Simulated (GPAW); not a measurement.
# Bands by layer and vacuum level of monolayer Nb2CS2, part 4 of 5

How far below the vacuum do the levels of monolayer Nb2CS2 lie, and where along the normal do they sit?

GPAW 26.7.0; DFT, LDA, PAW datasets of GPAW, plane waves, scalar-relativistic.

So far, work function, upper face (eV): step 3 (relaxation) 6.13; step 4 (bands by layer) 5.83.

### Step 5. Core levels by total-energy differences

System of this step: Nb2CS2. The cell holds 20 atoms: 8 S, 8 Nb and 4 C. Cell: a = 6.548 Å, b = 6.548 Å, c = 20.263 Å, α = 90.0°, β = 90.0°, γ = 120.0°. It derives from Nb2CS2. How the cell was made: sheets cut from a layered crystal; 1 sheet. Regions: L1, 4 atoms (4 S); L2, 4 atoms (4 Nb); L3, 4 atoms (4 C); in, 4 atoms (4 Nb); rest, 4 atoms (4 S). Vacuum lies along c.

One site of each element is chosen, so the run gives levels and no shifts between sites. Each chosen atom gets a core hole in a self-consistent pass of its own, in a cell repeated 2×2×1 to part the hole from its images.

The input, run.py:

```python
import json
import numpy as np
from ase import Atoms
from ase.parallel import paropen
from gpaw import GPAW, PW, FermiDirac, Mixer, MixerDif, setup_paths

setup_paths.insert(0, '.')
atoms = Atoms(['S', 'S', 'S', 'S', 'Nb', 'Nb', 'Nb', 'Nb', 'C', 'C', 'C', 'C', 'Nb', 'Nb', 'Nb', 'Nb', 'S', 'S', 'S', 'S'],
              cell=[[6.548, 0.0, 0.0], [-3.274, 5.670734, 0.0], [0.0, 0.0, 20.262767]],
              scaled_positions=[[0.166667, 0.333333, 0.636574], [0.166667, 0.833333, 0.636574], [0.666667, 0.333333, 0.636574], [0.666667, 0.833333, 0.636574], [0.0, -0.0, 0.557086], [0.0, 0.5, 0.557086], [0.5, -0.0, 0.557086], [0.5, 0.5, 0.557086], [0.333333, 0.166667, 0.5], [0.333333, 0.666667, 0.5], [0.833333, 0.166667, 0.5], [0.833333, 0.666667, 0.5], [0.166666, 0.333333, 0.442914], [0.166666, 0.833333, 0.442914], [0.666666, 0.333333, 0.442914], [0.666666, 0.833333, 0.442914], [0.0, -0.0, 0.363426], [0.0, 0.5, 0.363426], [0.5, -0.0, 0.363426], [0.5, 0.5, 0.363426]],
              pbc=(True, True, True))
params = dict(mode=PW(500),
              xc='LDA',
              kpts={'size': (6, 6, 1), 'gamma': True},
              occupations=FermiDirac(0.02),
              nbands=-8,
              maxiter=200,
              txt='gs.txt',
              mixer=Mixer(0.05, 8, 80))
atoms.calc = calc = GPAW(**params)
atoms.get_potential_energy()
ef = calc.get_fermi_level()
nk, ns = len(calc.get_ibz_k_points()), calc.get_number_of_spins()
out = dict(free=atoms.get_potential_energy(force_consistent=True), ef=ef, nel=calc.get_number_of_electrons(), cell=atoms.cell[:], frac=atoms.get_scaled_positions(wrap=False),
           eig=[[calc.get_eigenvalues(k, s) for k in range(nk)] for s in range(ns)], forces=atoms.get_forces(apply_constraint=False))
out['v'] = calc.get_electrostatic_potential().mean(axis=(0, 1))
out['site_potential'] = calc.get_atomic_electrostatic_potentials()
e0 = out['free'] + calc.get_reference_energy()
out['levels'] = {}
for i in [0, 4, 8]:
    hole = atoms.copy()
    hole.calc = GPAW(**{**params, 'charge': -1, 'txt': f'hole{i}.txt', 'setups': {**params.get('setups', {}), i: 'hole' + params.get('setups', {}).get(atoms[i].symbol, '')}})
    out['levels'][i] = hole.get_potential_energy(force_consistent=True) + hole.calc.get_reference_energy() - e0
    with paropen('out.json', 'w') as f:
        json.dump(out, f, default=lambda a: a.tolist())
```

On the command line:

```sh
gpaw-setup -f LDA S > setup.log
gpaw-setup -f LDA Nb > setup.log
gpaw-setup -f LDA C > setup.log
gpaw-setup -f LDA --core-hole=3d,1.0 --name=hole Nb > setup.log
gpaw-setup -f LDA --core-hole=2p,1.0 --name=hole S > setup.log
gpaw-setup -f LDA --core-hole=1s,1.0 --name=hole C > setup.log
OMP_NUM_THREADS=1 mpirun -n 4 gpaw python run.py > run.log
```

Numbers of over 12 decimals in the logs are rounded to 6 here.

The program printed:

```text
__  _  _
 | _ |_)|_||  |
 |__||  | ||/\| - 26.7.0

units:  Angstrom and eV
cores:  4
OpenMP: True

Versions:

Paths:

Git-hashes:

OMP_NUM_THREADS: 1

Environment variables:
  GPAW_CPUPY:          False
  GPAW_DEBUG:          False
  GPAW_MPI_BACKEND:    cgpaw
  GPAW_MPI_OPTIONS:    None
  GPAW_NO_C_EXTENSION: False
  GPAW_NO_GPU_MPI:     False
  GPAW_TRACE:          False
  GPAW_USE_GPUS:       False

Input parameters:
  mode=PW(ecut=500.0),
  kpts=MonkhorstPack(size=(6, 6, 1), gamma=True),
  maxiter=200,
  mixer=Pulay(name='pulay', nmaxold=8, beta=0.05, weight=80, sigma=0.015, g_ss=None),
  nbands=-8,
  occupations=Occupations(name='fermi-dirac', width=0.02, fixmagmom=False),
  xc=XC(name='LDA')

Diagonalizing LCAO Hamiltonian
Converting LCAO to pw mode

          S       S
            S       S

         Nb      Nb
           NbC     NbC
          Nb    C Nb    C
            Nb      Nb

         S       S
           S       S

Atoms  # Å, Bohr magnetons
|    | symbol |         x |        y |         z |    initial magnetic moments |
|----|--------|-----------|----------|-----------|-----------------------------|
|  0 |      S |  0.000003 | 1.890243 | 12.898751 | ( 0.0000,  0.0000,  0.0000) |
|  1 |      S | -1.636997 | 4.725610 | 12.898751 | ( 0.0000,  0.0000,  0.0000) |
|  2 |      S |  3.274003 | 1.890243 | 12.898751 | ( 0.0000,  0.0000,  0.0000) |
|  3 |      S |  1.637003 | 4.725610 | 12.898751 | ( 0.0000,  0.0000,  0.0000) |
|  4 |     Nb |  0.000000 | 0.000000 | 11.288104 | ( 0.0000,  0.0000,  0.0000) |
|  5 |     Nb | -1.637000 | 2.835367 | 11.288104 | ( 0.0000,  0.0000,  0.0000) |
|  6 |     Nb |  3.274000 | 0.000000 | 11.288104 | ( 0.0000,  0.0000,  0.0000) |
|  7 |     Nb |  1.637000 | 2.835367 | 11.288104 | ( 0.0000,  0.0000,  0.0000) |
|  8 |      C |  1.636997 | 0.945124 | 10.131384 | ( 0.0000,  0.0000,  0.0000) |
|  9 |      C | -0.000003 | 3.780491 | 10.131384 | ( 0.0000,  0.0000,  0.0000) |
| 10 |      C |  4.910997 | 0.945124 | 10.131384 | ( 0.0000,  0.0000,  0.0000) |
| 11 |      C |  3.273997 | 3.780491 | 10.131384 | ( 0.0000,  0.0000,  0.0000) |
| 12 |     Nb | -0.000003 | 1.890243 |  8.974663 | ( 0.0000,  0.0000,  0.0000) |
| 13 |     Nb | -1.637003 | 4.725610 |  8.974663 | ( 0.0000,  0.0000,  0.0000) |
| 14 |     Nb |  3.273997 | 1.890243 |  8.974663 | ( 0.0000,  0.0000,  0.0000) |
| 15 |     Nb |  1.636997 | 4.725610 |  8.974663 | ( 0.0000,  0.0000,  0.0000) |
| 16 |      S |  0.000000 | 0.000000 |  7.364016 | ( 0.0000,  0.0000,  0.0000) |
| 17 |      S | -1.637000 | 2.835367 |  7.364016 | ( 0.0000,  0.0000,  0.0000) |
| 18 |      S |  3.274000 | 0.000000 |  7.364016 | ( 0.0000,  0.0000,  0.0000) |
| 19 |      S |  1.637000 | 2.835367 |  7.364016 | ( 0.0000,  0.0000,  0.0000) |

Unit cell  # Å
| periodic |         x |        y |         z |   lengths |     angles |
|----------|-----------|----------|-----------|-----------|------------|
|      yes |  6.548000 | 0.000000 |  0.000000 |  6.548000 |  90.000000 |
|      yes | -3.274000 | 5.670734 |  0.000000 |  6.548000 |  90.000000 |
|      yes |  0.000000 | 0.000000 | 20.262767 | 20.262767 | 120.000002 |

Number of symmetries: 1
Symmetry operations  # r_c * U_cc + t_c -> r_c
|   | kind |            matrix            |
|---|------|------------------------------|
| 0 |  E   |  1, 0, 0,  0, 1, 0,  0, 0, 1 |

BZ-sampling:
  Number of BZ points: 36
  Number of IBZ points: 20

  Monkhorst-Pack size: [6, 6, 1]
  Monkhorst-Pack shift: [0.083333, 0.083333, 0.0]

K-points  # in reciprocal-cell coordinates
|     |                                coordinates |     weight |
|-----|--------------------------------------------|------------|
|   0 | (  0.00000000,   0.00000000,   0.00000000) | 0.02777778 |
|   1 | (  0.00000000,   0.16666667,   0.00000000) | 0.05555556 |
|   2 | (  0.00000000,   0.33333333,   0.00000000) | 0.05555556 |
|   3 | (  0.00000000,   0.50000000,   0.00000000) | 0.02777778 |
|   4 | (  0.16666667,  -0.33333333,   0.00000000) | 0.05555556 |
|   5 | (  0.16666667,  -0.16666667,   0.00000000) | 0.05555556 |
|   6 | (  0.16666667,   0.00000000,   0.00000000) | 0.05555556 |
|   7 | (  0.16666667,   0.16666667,   0.00000000) | 0.05555556 |
|   8 | (  0.16666667,   0.33333333,   0.00000000) | 0.05555556 |
|   9 | (  0.16666667,   0.50000000,   0.00000000) | 0.05555556 |
| ... |                                            |            |
|  19 | (  0.50000000,   0.50000000,   0.00000000) | 0.02777778 |

Plane wave coefficients: 19182
Cutoff: 500.0 eV

Spin-components: 1 (collinear spins)
Bands:           92
Projectors:      108
Spin-degeneracy: 2
Datatype:        complex128

  Storage: CPU
  Wave functions: 562_274_560 bytes (140_568_640 per core)
  Projectors: 275_025_600 bytes (68_756_400 per core)

Parallelization:
  kpt:    4
  domain: 1
  band:   1

Density:
  Valence electrons: 168.0
  Components: 1
  Grid points: [ 35  35 105]
  Charge: 0.0  # |e|

Potential:
  Grid points: [ 35  35 105]

species:
  S:
    name:    Sulfur
    Z:       16.0
    valence: 6
    core:    10
    charge:  0.0  # [|e|]
    compensation charges:
      type: gauss
      rc: 0.24  # [Å]
      lmax: 2
    cutoffs:
      filter: 1.77  # [Å]
      core: 1.66  # [Å]
    projectors
    | kind |    occ | energy [eV] | rcut [Å] |
    |------|--------|-------------|----------|
    |   3s |  2.000 |     -17.278 |    0.974 |
    |   3p |  4.000 |      -7.106 |    0.979 |
    |    s |        |       9.933 |    0.974 |
    |    p |        |      20.105 |    0.979 |
    |    d |        |       0.000 |    0.900 |

    Using partial waves for S as LCAO basis

  Nb:
    name:    Niobium
    Z:       41.0
    valence: 13
    core:    28
    charge:  0.0  # [|e|]
    compensation charges:
      type: gauss
      rc: 0.40  # [Å]
      lmax: 2
    cutoffs:
      filter: 2.35  # [Å]
      core: 1.51  # [Å]
    projectors
    | kind |    occ | energy [eV] | rcut [Å] |
    |------|--------|-------------|----------|
    |   4s |  2.000 |     -58.430 |    1.323 |
    |   5s |  1.000 |      -4.193 |    1.323 |
    |   4p |  6.000 |     -34.616 |    1.323 |
    |   5p |  0.000 |      -1.221 |    1.323 |
    |   4d |  4.000 |      -3.208 |    1.244 |
    |    d |        |      24.003 |    1.244 |

    Using partial waves for Nb as LCAO basis

  C:
    name:    Carbon
    Z:       6.0
    valence: 4
    core:    2
    charge:  0.0  # [|e|]
    compensation charges:
      type: gauss
      rc: 0.20  # [Å]
      lmax: 2
    cutoffs:
      filter: 1.14  # [Å]
      core: 1.14  # [Å]
    projectors
    | kind |    occ | energy [eV] | rcut [Å] |
    |------|--------|-------------|----------|
    |   2s |  2.000 |     -13.639 |    0.635 |
    |   2p |  2.000 |      -5.414 |    0.635 |
    |    s |        |      13.573 |    0.635 |
    |    p |        |      21.797 |    0.635 |
    |    d |        |       0.000 |    0.635 |

    Using partial waves for C as LCAO basis

Reference energy: -921036.122203  # eV

eigensolver:
  PPCG
  Converge bands: occupied
  niter=2

density mixing:
  Pulay-Mixer
  Linear mixing parameters: 0.05
  Old densities: 8
  Fourier metric: weight=80, sigma=0.015

occupation numbers:
  Fermi-Dirac:
    width: 0.0200  # eV

poisson solver:
  ecut: 4000.0  # eV

xc functional:
  name: None

Initialization done in: 10.449 s

convergence criteria:
- Maximum [total energy] change in last 3 cyles: 0.0005 eV / valence electron
- Maximum integral of absolute [dens]ity change: 0.0001 electrons / valence electron
- Maximum integral of absolute [eigenst]ate change: 4e-08 eV^2 / valence electron
maximum number of iterations: 200

SCF iterations
|iter     |     time |      energy | eigst |  dens |
|---------|----------|-------------|-------|-------|
|iter:   1|       0s | -211.251341 | +0.34 |       |
|iter:   2|      19s | -204.796499 | -0.83 | -0.86 |
|iter:   3|      38s | -189.495081 | +0.23 | -0.93 |
|iter:   4|      57s | -189.551908 | -1.40 | -1.36 |
|iter:   5|      76s | -189.134582 | -1.17 | -1.41 |
|iter:   6|      95s | -189.223267 | -2.24 | -1.63 |
|iter:   7|     115s | -188.992212 | -2.37 | -1.60 |
|iter:   8|     134s | -188.931548 | -1.42 | -1.77 |
|iter:   9|     153s | -189.055329 | -1.64 | -2.09 |
|iter:  10|     172s | -188.864616 | -1.79 | -1.95 |
|iter:  11|     192s | -188.879958 | -2.60 | -2.46 |
|iter:  12|     211s | -188.875367c| -3.68 | -2.40 |
|iter:  13|     230s | -188.846599c| -2.40 | -2.42 |
|iter:  14|     250s | -188.847813c| -3.74 | -3.14 |
|iter:  15|     269s | -188.847223c| -4.81 | -3.14 |
|iter:  16|     288s | -188.846889c| -4.39 | -3.31 |
|iter:  17|     307s | -188.846911c| -5.41 | -3.75 |
|iter:  18|     327s | -188.846903c| -6.24 | -4.00c|
|iter:  19|     346s | -188.846903c| -6.60 | -4.16c|
|iter:  20|     365s | -188.846903c| -7.41c| -4.23c|

Converged in 20 steps
SCF loop duration: 385.083 s (19.254 s/step)
Energy contributions relative to reference atoms: (reference = -921036.122203)

Energy contributions:
  Kinetic:          84.280083
  Coulomb:        -131.148441
  Zero:             -0.667592
  External:          0.000000
  Xc:             -141.299529
  Entropy:          -0.022850
  Spinorbit:         0.000000
  ----------------------------
  Free energy:    -188.858328
  Extrapolated:   -188.846903

dipole moment: (-62.080076, -68.107397, 0.000024)  # |e|*Ang

Fermi level: 0.323
Eigenvalues  # (at kpt = [0.000, 0.000, 0.000])
| band index |      eig [eV] | occ [0-2] |
|------------|---------------|-----------|
|          0 |       -55.093 |     2.000 |
|        ... |               |           |
|         78 |        -0.967 |     2.000 |
|         79 |        -0.967 |     2.000 |
|         80 |        -0.967 |     2.000 |
|         81 |        -0.618 |     2.000 |
|         82 |        -0.618 |     2.000 |
|         83 |         0.262 |     1.907 |
|         84 |         0.283 |     1.762 |
|         85 |         0.283 |     1.762 |
|         86 |         1.828 |     0.000 |
|         87 |         1.828 |     0.000 |
|         88 |         1.929 |     0.000 |
|         89 |         1.929 |     0.000 |
|         90 |         1.929 |     0.000 |
|         91 |         2.473 |     0.000 |

No gap
No difference between direct/indirect transitions

Forces  # eV/Ang
|        x |        y |        z |
|----------|----------|----------|
| -0.00006 |  0.00031 | -0.11609 |  # S    0
|  0.00026 | -0.00016 | -0.11612 |  # S    1
|  0.00001 | -0.00002 | -0.11595 |  # S    2
| -0.00031 | -0.00012 | -0.11610 |  # S    3
| -0.00001 |  0.00001 |  0.24321 |  # Nb   4
|  0.00007 |  0.00005 |  0.24337 |  # Nb   5
| -0.00000 | -0.00008 |  0.24338 |  # Nb   6
| -0.00008 |  0.00005 |  0.24334 |  # Nb   7
|  0.00001 | -0.00005 | -0.00002 |  # C    8
|  0.00004 | -0.00004 |  0.00006 |  # C    9
|  0.00005 | -0.00005 | -0.00001 |  # C   10
|  0.00003 | -0.00002 | -0.00002 |  # C   11
|  0.00001 | -0.00007 | -0.24327 |  # Nb  12
| -0.00006 |  0.00007 | -0.24322 |  # Nb  13
|  0.00002 |  0.00001 | -0.24324 |  # Nb  14
|  0.00009 |  0.00008 | -0.24325 |  # Nb  15
| -0.00007 |  0.00004 |  0.11632 |  # S   16
| -0.00018 | -0.00016 |  0.11608 |  # S   17
|  0.00004 |  0.00024 |  0.11608 |  # S   18
|  0.00016 | -0.00010 |  0.11608 |  # S   19

Force computation time: 3.670  # s

timing:  # [seconds]
  Total:  2008.755  # ━━━━━━━━━━━━━━━━━━━━━━━━━━━━━━━━━━━━━━━━━━━━━━━━━━━━━━━
  Init:     10.130  # ╸
  SCF:     385.083  # ━━━━━━━━━━╸
  Forces:    3.670  #

Max RSS: 1182.406  # MiB
```

Elapsed: 34 min, on 4 MPI ranks of Arm Neoverse V2, shared host.

This step gave:

* free energy: -188.8583 eV
* Fermi energy: 0.3227 eV
* work function, upper face: 5.835 eV
* work function, lower face: 5.835 eV

Each level is the free energy with the hole less that without it. The electron goes to the Fermi level, so the difference is a binding energy from E_F. The hole's nearest image is 6.5 Å away, and the holes carry no spin, so absolute levels are rough.

| atom | region | shell | level (eV) | shift (eV) | j lines (eV) | doubts |
| --- | --- | --- | --- | --- | --- | --- |
| S1 | layer 1 | 2p | 161.95 | - | - | - |
| Nb5 | layer 2 | 3d | 203.29 | - | - | - |
| C9 | layer 3 | 1s | 286.00 | - | - | - |

Levels of p, d and f shells are means over their two j lines, weighted by degeneracy; the splitting comes from the atom's own solve. 

[end of part 4 of 5]

[Logs are printed without paths, hosts, clocks, repeated set-up lines and the standing remarks that a program may print on its own settings, such as how far it seeks lower states.]

[Hosts, paths, dates, database ids (printed as entryN), source tags and the programs' standing remarks are cut or masked in the printed files.]

[Maps of the electrostatic potential energy from the unnamed code leave out the sawtooth potential of an applied field or a dipole correction, so their vacuum need not be flat; work functions include it.]
